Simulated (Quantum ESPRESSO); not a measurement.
# Band extrema and thermoelectric coefficients of CaF2 (Fluorite), part 2 of 4

Aim: where do the bands of CaF2 (Fluorite) have their extrema, how heavy are electrons and holes, and what Seebeck coefficient follows?

Quantum ESPRESSO 7.5; DFT LDA, scalar-relativistic, plane waves, PseudoDojo norm-conserving pseudopotentials.

So far. Step 2 (A first look on a coarse mesh): The cell starts stretched (-6.7 GPa), and the mesh shows a gap of 6.95 eV.

## Step 3: Ground state

The self-consistent density of the unstrained cell, on which its band runs build.

Contents of scf.in:

```
 &control
    calculation='scf',
    prefix='x',
    outdir='./tmp',
    pseudo_dir='./pseudo',
    tprnfor=.true.,
    tstress=.true.,
 /
 &system
    ibrav=0,
    nat=3,
    ntyp=2,
    ecutwfc=84.0,
    occupations='fixed',
    nbnd=14,
 /
 &electrons
    conv_thr=1.0d-12,
    mixing_beta=0.7,
    electron_maxstep=100,
 /
ATOMIC_SPECIES
 Ca     40.0780  Ca.upf
 F      18.9984  F.upf
CELL_PARAMETERS angstrom
     0.000000000    2.731000000    2.731000000
     2.731000000    0.000000000    2.731000000
     2.731000000    2.731000000    0.000000000
ATOMIC_POSITIONS crystal
 Ca     0.000000000   0.000000000   0.000000000
 F      0.250000000   0.250000000   0.250000000
 F      0.750000000   0.750000000   0.750000000
K_POINTS automatic
 8 8 8 0 0 0
```

On the command line:

```bash
$ OMP_NUM_THREADS=1 mpirun -n 8 pw.x -nk 8 -in scf.in > scf.out
```

Output:

```text
[banner, memory and clock lines left out]
Program PWSCF v.7.5

     Message from routine setup:
     using ibrav=0 with symmetry is DISCOURAGED, use correct ibrav instead

     G-vector sticks info

     bravais-lattice index     =            0
     lattice parameter (alat)  =       7.2985  a.u.
     unit-cell volume          =     274.9107 (a.u.)^3
     number of atoms/cell      =            3
     number of atomic types    =            2
     number of electrons       =        24.00
     number of Kohn-Sham states=           14
     kinetic-energy cutoff     =      84.0000  Ry
     charge density cutoff     =     336.0000  Ry
     scf convergence threshold =      1.0E-12
     mixing beta               =       0.7000
     number of iterations used =            8  plain     mixing
     Exchange-correlation= SLA  PW   NOGX NOGC
                           (   1   4   0   0   0   0   0)

     celldm(1)=   7.298533  celldm(2)=   0.000000  celldm(3)=   0.000000
     celldm(4)=   0.000000  celldm(5)=   0.000000  celldm(6)=   0.000000

     crystal axes: (cart. coord. in units of alat)
               a(1) = (   0.000000   0.707107   0.707107 )
               a(2) = (   0.707107   0.000000   0.707107 )
               a(3) = (   0.707107   0.707107   0.000000 )

     reciprocal axes: (cart. coord. in units 2 pi/alat)
               b(1) = ( -0.707107  0.707107  0.707107 )
               b(2) = (  0.707107 -0.707107  0.707107 )
               b(3) = (  0.707107  0.707107 -0.707107 )

     PseudoPot. # 1 for Ca read from file:
     ./pseudo/Ca.upf
     Pseudo is Norm-conserving + core correction, Zval = 10.0
     Using radial grid of 1724 points,  6 beta functions with:
                l(1) =   0
                l(2) =   0
                l(3) =   1
                l(4) =   1
                l(5) =   2
                l(6) =   2

     PseudoPot. # 2 for F  read from file:
     ./pseudo/F.upf
     Pseudo is Norm-conserving + core correction, Zval =  7.0
     Using radial grid of  824 points,  5 beta functions with:
                l(1) =   0
                l(2) =   0
                l(3) =   1
                l(4) =   1
                l(5) =   2

     atomic species   valence    mass     pseudopotential
     Ca               10.00    40.07800     Ca( 1.00)
     F                 7.00    18.99840     F ( 1.00)

     48 Sym. Ops., with inversion, found

   Cartesian axes

     site n.     atom                  positions (alat units)
         1        Ca     tau(   1) = (   0.0000000   0.0000000   0.0000000  )
         2        F      tau(   2) = (   0.3535534   0.3535534   0.3535534  )
         3        F      tau(   3) = (   1.0606602   1.0606602   1.0606602  )

     number of k points=    29
                       cart. coord. in units 2pi/alat
        k(    1) = (   0.0000000   0.0000000   0.0000000), wk =   0.0039062
        k(    2) = (   0.0883883   0.0883883  -0.0883883), wk =   0.0312500
        k(    3) = (   0.1767767   0.1767767  -0.1767767), wk =   0.0312500
        k(    4) = (   0.2651650   0.2651650  -0.2651650), wk =   0.0312500
        k(    5) = (  -0.3535534  -0.3535534   0.3535534), wk =   0.0156250
        k(    6) = (   0.1767767   0.0000000   0.0000000), wk =   0.0234375
        k(    7) = (   0.2651650   0.0883883  -0.0883883), wk =   0.0937500
        k(    8) = (   0.3535534   0.1767767  -0.1767767), wk =   0.0937500
        k(    9) = (  -0.2651650  -0.4419417   0.4419417), wk =   0.0937500
        k(   10) = (  -0.1767767  -0.3535534   0.3535534), wk =   0.0937500
        k(   11) = (  -0.0883883  -0.2651650   0.2651650), wk =   0.0937500
        k(   12) = (   0.0000000  -0.1767767   0.1767767), wk =   0.0468750
        k(   13) = (   0.3535534   0.0000000   0.0000000), wk =   0.0234375
        k(   14) = (   0.4419417   0.0883883  -0.0883883), wk =   0.0937500
        k(   15) = (  -0.1767767  -0.5303301   0.5303301), wk =   0.0937500
        k(   16) = (  -0.0883883  -0.4419417   0.4419417), wk =   0.0937500
[...]
k(   22) = (   0.3535534   0.1767767   0.0000000), wk =   0.0937500
        k(   23) = (  -0.2651650  -0.4419417   0.6187184), wk =   0.1875000
        k(   24) = (  -0.1767767  -0.3535534   0.5303301), wk =   0.0937500
        k(   25) = (  -0.1767767  -0.5303301   0.7071068), wk =   0.0937500
        k(   26) = (  -0.0883883  -0.4419417   0.6187184), wk =   0.1875000
        k(   27) = (   0.0000000  -0.3535534   0.5303301), wk =   0.0937500
        k(   28) = (  -0.7071068   0.1767767  -0.0000000), wk =   0.0468750
        k(   29) = (  -0.7071068   0.3535534   0.0000000), wk =   0.0234375

     Dense  grid:    28571 G-vectors     FFT dimensions: (  45,  45,  45)

     Initial potential from superposition of free atoms

     starting charge      23.9957, renormalised to      24.0000
     Starting wfcs are   13 randomized atomic wfcs +    1 random wfcs

     per-process dynamical memory:    24.2 Mb

     Self-consistent Calculation

     iteration #  1     ecut=    84.00 Ry     beta= 0.70
     Davidson diagonalization with overlap
     ethr =  1.00E-02,  avg # of iterations =  6.3

     total energy              =    -176.04293939 Ry
     estimated scf accuracy    <       0.31264449 Ry

     iteration #  2     ecut=    84.00 Ry     beta= 0.70
     Davidson diagonalization with overlap
     ethr =  1.30E-03,  avg # of iterations =  4.3

     total energy              =    -176.13511213 Ry
     estimated scf accuracy    <       0.31873069 Ry

     iteration #  3     ecut=    84.00 Ry     beta= 0.70
     Davidson diagonalization with overlap
     ethr =  1.30E-03,  avg # of iterations =  2.0

     total energy              =    -176.19749124 Ry
     estimated scf accuracy    <       0.00197234 Ry

     iteration #  4     ecut=    84.00 Ry     beta= 0.70
     Davidson diagonalization with overlap
     ethr =  8.22E-06,  avg # of iterations =  9.1

     total energy              =    -176.20089483 Ry
     estimated scf accuracy    <       0.00331453 Ry

     iteration #  5     ecut=    84.00 Ry     beta= 0.70
     Davidson diagonalization with overlap
     ethr =  8.22E-06,  avg # of iterations =  2.1

     total energy              =    -176.20061944 Ry
     estimated scf accuracy    <       0.00101152 Ry

     iteration #  6     ecut=    84.00 Ry     beta= 0.70
     Davidson diagonalization with overlap
     ethr =  4.21E-06,  avg # of iterations =  2.3

     total energy              =    -176.20074654 Ry
     estimated scf accuracy    <       0.00006288 Ry

     iteration #  7     ecut=    84.00 Ry     beta= 0.70
     Davidson diagonalization with overlap
     ethr =  2.62E-07,  avg # of iterations =  6.9

     total energy              =    -176.20077891 Ry
     estimated scf accuracy    <       0.00000012 Ry

     iteration #  8     ecut=    84.00 Ry     beta= 0.70
     Davidson diagonalization with overlap
     ethr =  5.12E-10,  avg # of iterations =  6.0

     total energy              =    -176.20077876 Ry
     estimated scf accuracy    <       0.00000099 Ry

     iteration #  9     ecut=    84.00 Ry     beta= 0.70
     Davidson diagonalization with overlap
     ethr =  5.12E-10,  avg # of iterations =  4.8

     total energy              =    -176.20077893 Ry
     estimated scf accuracy    <          5.4E-09 Ry

     iteration # 10     ecut=    84.00 Ry     beta= 0.70
     Davidson diagonalization with overlap
     ethr =  2.23E-11,  avg # of iterations =  3.6

     total energy              =    -176.20077893 Ry
     estimated scf accuracy    <          1.4E-10 Ry

     iteration # 11     ecut=    84.00 Ry     beta= 0.70
     Davidson diagonalization with overlap
     ethr =  5.69E-13,  avg # of iterations =  3.9

     total energy              =    -176.20077893 Ry
     estimated scf accuracy    <          4.4E-12 Ry

     iteration # 12     ecut=    84.00 Ry     beta= 0.70
     Davidson diagonalization with overlap
     ethr =  1.00E-13,  avg # of iterations =  1.3

     total energy              =    -176.20077893 Ry
     estimated scf accuracy    <          2.8E-12 Ry

     iteration # 13     ecut=    84.00 Ry     beta= 0.70
     Davidson diagonalization with overlap
     ethr =  1.00E-13,  avg # of iterations =  1.0

     End of self-consistent calculation

          k = 0.0000 0.0000 0.0000 (  3527 PWs)   bands (ev):

   -32.5396 -16.5091 -15.6919 -13.7197 -13.7197 -13.7197   0.8148   0.8148
     0.8148   2.7085   2.7085   2.7085   9.9147  12.0325

          k = 0.0884 0.0884-0.0884 (  3599 PWs)   bands (ev):

   -32.5343 -16.5568 -15.7344 -13.7263 -13.7263 -13.6414   0.8865   0.8865
     0.9457   2.5200   2.6352   2.6352  10.3181  12.0651

          k = 0.1768 0.1768-0.1768 (  3590 PWs)   bands (ev):

   -32.5215 -16.6393 -15.8727 -13.7423 -13.7423 -13.4455   1.0744   1.0744
     1.2545   2.1279   2.4493   2.4493  11.2347  12.1433

          k = 0.2652 0.2652-0.2652 (  3591 PWs)   bands (ev):

   -32.5086 -16.6775 -16.0538 -13.7581 -13.7581 -13.2452   1.3006   1.3006
     1.5484   1.8021   2.2332   2.2332  12.1241  12.2203

          k =-0.3536-0.3536 0.3536 (  3582 PWs)   bands (ev):

   -32.5033 -16.6768 -16.1442 -13.7646 -13.7646 -13.1619   1.4206   1.4206
     1.6467   1.6996   2.1197   2.1197  12.6451  13.3017

          k = 0.1768 0.0000 0.0000 (  3599 PWs)   bands (ev):

   -32.5325 -16.5762 -15.7411 -13.7362 -13.7362 -13.6036   0.8641   0.8641
     1.0892   2.2512   2.7182   2.7182  10.4503  11.9829

          k = 0.2652 0.0884-0.0884 (  3585 PWs)   bands (ev):

   -32.5222 -16.6494 -15.8415 -13.7545 -13.7294 -13.4640   0.9733   0.9827
     1.4269   1.8197   2.6170   2.6501  11.1515  12.0085

          k = 0.3536 0.1768-0.1768 (  3566 PWs)   bands (ev):

   -32.5094 -16.6848 -16.0342 -13.7704 -13.6986 -13.3019   1.1418   1.1671
     1.4738   1.8193   2.4142   2.4609  11.6437  12.3987

          k =-0.2652-0.4419 0.4419 (  3578 PWs)   bands (ev):

   -32.5016 -16.6572 -16.2052 -13.7746 -13.6778 -13.2031   1.1511   1.3861
     1.3869   2.0537   2.2056   2.3168  11.8104  12.6768

          k =-0.1768-0.3536 0.3536 (  3584 PWs)   bands (ev):

   -32.5033 -16.6538 -16.1821 -13.7648 -13.6741 -13.2369   1.0628   1.4907
     1.5079   1.9135   2.0228   2.4892  11.8168  12.6418

          k =-0.0884-0.2652 0.2652 (  3576 PWs)   bands (ev):

   -32.5137 -16.6621 -15.9919 -13.7466 -13.6895 -13.3834   0.9607   1.3168
     1.5837   1.7667   2.1630   2.6623  11.5674  12.1386

          k = 0.0000-0.1768 0.1768 (  3589 PWs)   bands (ev):

   -32.5265 -16.6133 -15.8126 -13.7306 -13.7205 -13.5435   0.8840   1.0528
     1.2003   2.1732   2.4235   2.7290  10.8734  12.1638

          k = 0.3536 0.0000 0.0000 (  3591 PWs)   bands (ev):

   -32.5155 -16.7208 -15.8572 -13.7762 -13.7762 -13.3365   1.0072   1.0072
     1.3043   1.7987   2.7108   2.7108  11.3394  12.2080

          k = 0.4419 0.0884-0.0884 (  3572 PWs)   bands (ev):

   -32.5052 -16.7630 -15.9889 -13.7944 -13.7394 -13.2199   0.8995   1.1317
     1.1399   2.2162   2.6162   2.6200  11.2988  12.6176

          k =-0.1768-0.5303 0.5303 (  3570 PWs)   bands (ev):

   -32.4974 -16.7021 -16.2175 -13.7986 -13.6162 -13.1976   0.7318   1.2022
     1.3339   2.3839   2.4721   2.5545  11.3139  12.7767

          k =-0.0884-0.4419 0.4419 (  3573 PWs)   bands (ev):

   -32.4966 -16.5649 -16.3991 -13.7865 -13.4950 -13.2888   0.7648   1.2300
     1.5707   2.0507   2.3220   2.7113  11.4031  12.7589

          k = 0.0000-0.3536 0.3536 (  3583 PWs)   bands (ev):

[...]
k = 0.5303-0.0000 0.0000 (  3563 PWs)   bands (ev):

[...]
k =-0.0884-0.6187 0.6187 (  3563 PWs)   bands (ev):

[...]
k = 0.0000-0.5303 0.5303 (  3568 PWs)   bands (ev):

[...]
k =-0.7071 0.0000 0.0000 (  3572 PWs)   bands (ev):

[...]
k = 0.3536 0.1768 0.0000 (  3565 PWs)   bands (ev):

   -32.5119 -16.6946 -15.9748 -13.7657 -13.6911 -13.3541   0.9520   1.2163
[...]
k =-0.2652-0.4419 0.6187 (  3576 PWs)   bands (ev):

   -32.5016 -16.6670 -16.1973 -13.7837 -13.5885 -13.2812   0.9573   1.1070
[...]
k =-0.1768-0.3536 0.5303 (  3578 PWs)   bands (ev):

   -32.4973 -16.6011 -16.3458 -13.7917 -13.5378 -13.2556   0.9597   1.0181
[...]
k =-0.1768-0.5303 0.7071 (  3589 PWs)   bands (ev):

   -32.4974 -16.7659 -16.1252 -13.8131 -13.6712 -13.1567   0.6247   1.0715
     1.3820   2.4020   2.5748   2.6815  11.1799  12.8049

          k =-0.0884-0.4419 0.6187 (  3577 PWs)   bands (ev):

   -32.4931 -16.6542 -16.3462 -13.8201 -13.5090 -13.2159   0.6000   0.9867
     1.6231   2.1546   2.6322   2.7822  11.2070  12.7193

          k = 0.0000-0.3536 0.5303 (  3565 PWs)   bands (ev):

   -32.4949 -16.5528 -16.4379 -13.8065 -13.3868 -13.3558   0.7700   0.9402
     1.8521   1.8608   2.5237   2.7675  11.3079  12.5101

          k =-0.7071 0.1768-0.0000 (  3572 PWs)   bands (ev):

   -32.4914 -16.7930 -16.1847 -13.8336 -13.6651 -13.0746   0.3381   1.1260
     1.4677   2.3865   2.6333   2.9282  11.0148  12.5200

          k =-0.7071 0.3536 0.0000 (  3552 PWs)   bands (ev):

   -32.4913 -16.5197 -16.5197 -13.8350 -13.3381 -13.3381   0.6589   0.7878
     1.9082   1.9082   2.6822   2.8758  11.1998  12.6391

     highest occupied, lowest unoccupied level (ev):     2.9672    9.9147

!    total energy              =    -176.20077893 Ry
     estimated scf accuracy    <          9.0E-13 Ry

     The total energy is the sum of the following terms:
     one-electron contribution =     -64.27674667 Ry
     hartree contribution      =      44.43278720 Ry
     xc contribution           =     -36.30484211 Ry
     ewald contribution        =    -120.05197736 Ry

     convergence has been achieved in  13 iterations

     Forces acting on atoms (cartesian axes, Ry/au):

     atom    1 type  1   force =     0.00000000   -0.00000000   -0.00000000
     atom    2 type  2   force =    -0.00000000    0.00000000   -0.00000000
     atom    3 type  2   force =     0.00000000   -0.00000000    0.00000000

     Total force =     0.000000     Total SCF correction =     0.000000

     Computing stress (Cartesian axis) and pressure

          total   stress  (Ry/bohr**3)                   (kbar)     P=      -67.08
  -0.00045598   0.00000000  -0.00000000          -67.08        0.00       -0.00
   0.00000000  -0.00045598  -0.00000000            0.00      -67.08       -0.00
  -0.00000000   0.00000000  -0.00045598           -0.00        0.00      -67.08

     XML data file, charge density, pseudopotentials, collected wavefunctions
```

Wall time 4.3 s (8 MPI ranks of Intel Xeon 6975P-C (Granite Rapids), shared host); peak memory 0.08 GiB; 33 s of CPU time.

This step gave:

```
pressure : -6.708 GPa
```

At this level the gap is 6.95 eV on the k-mesh of the self-consistent run, which can miss the band edges.

[end of part 2 of 4]

[Launcher and loader lines and one remark on files are left out of these logs.]

[Logs are printed without paths, hosts, clocks, repeated set-up lines and the standing remarks that a program may print on its own settings, such as how far it seeks lower states.]

[Hosts, paths, dates, database ids (printed as entryN), source tags and the programs' standing remarks are cut or masked in the printed files.]
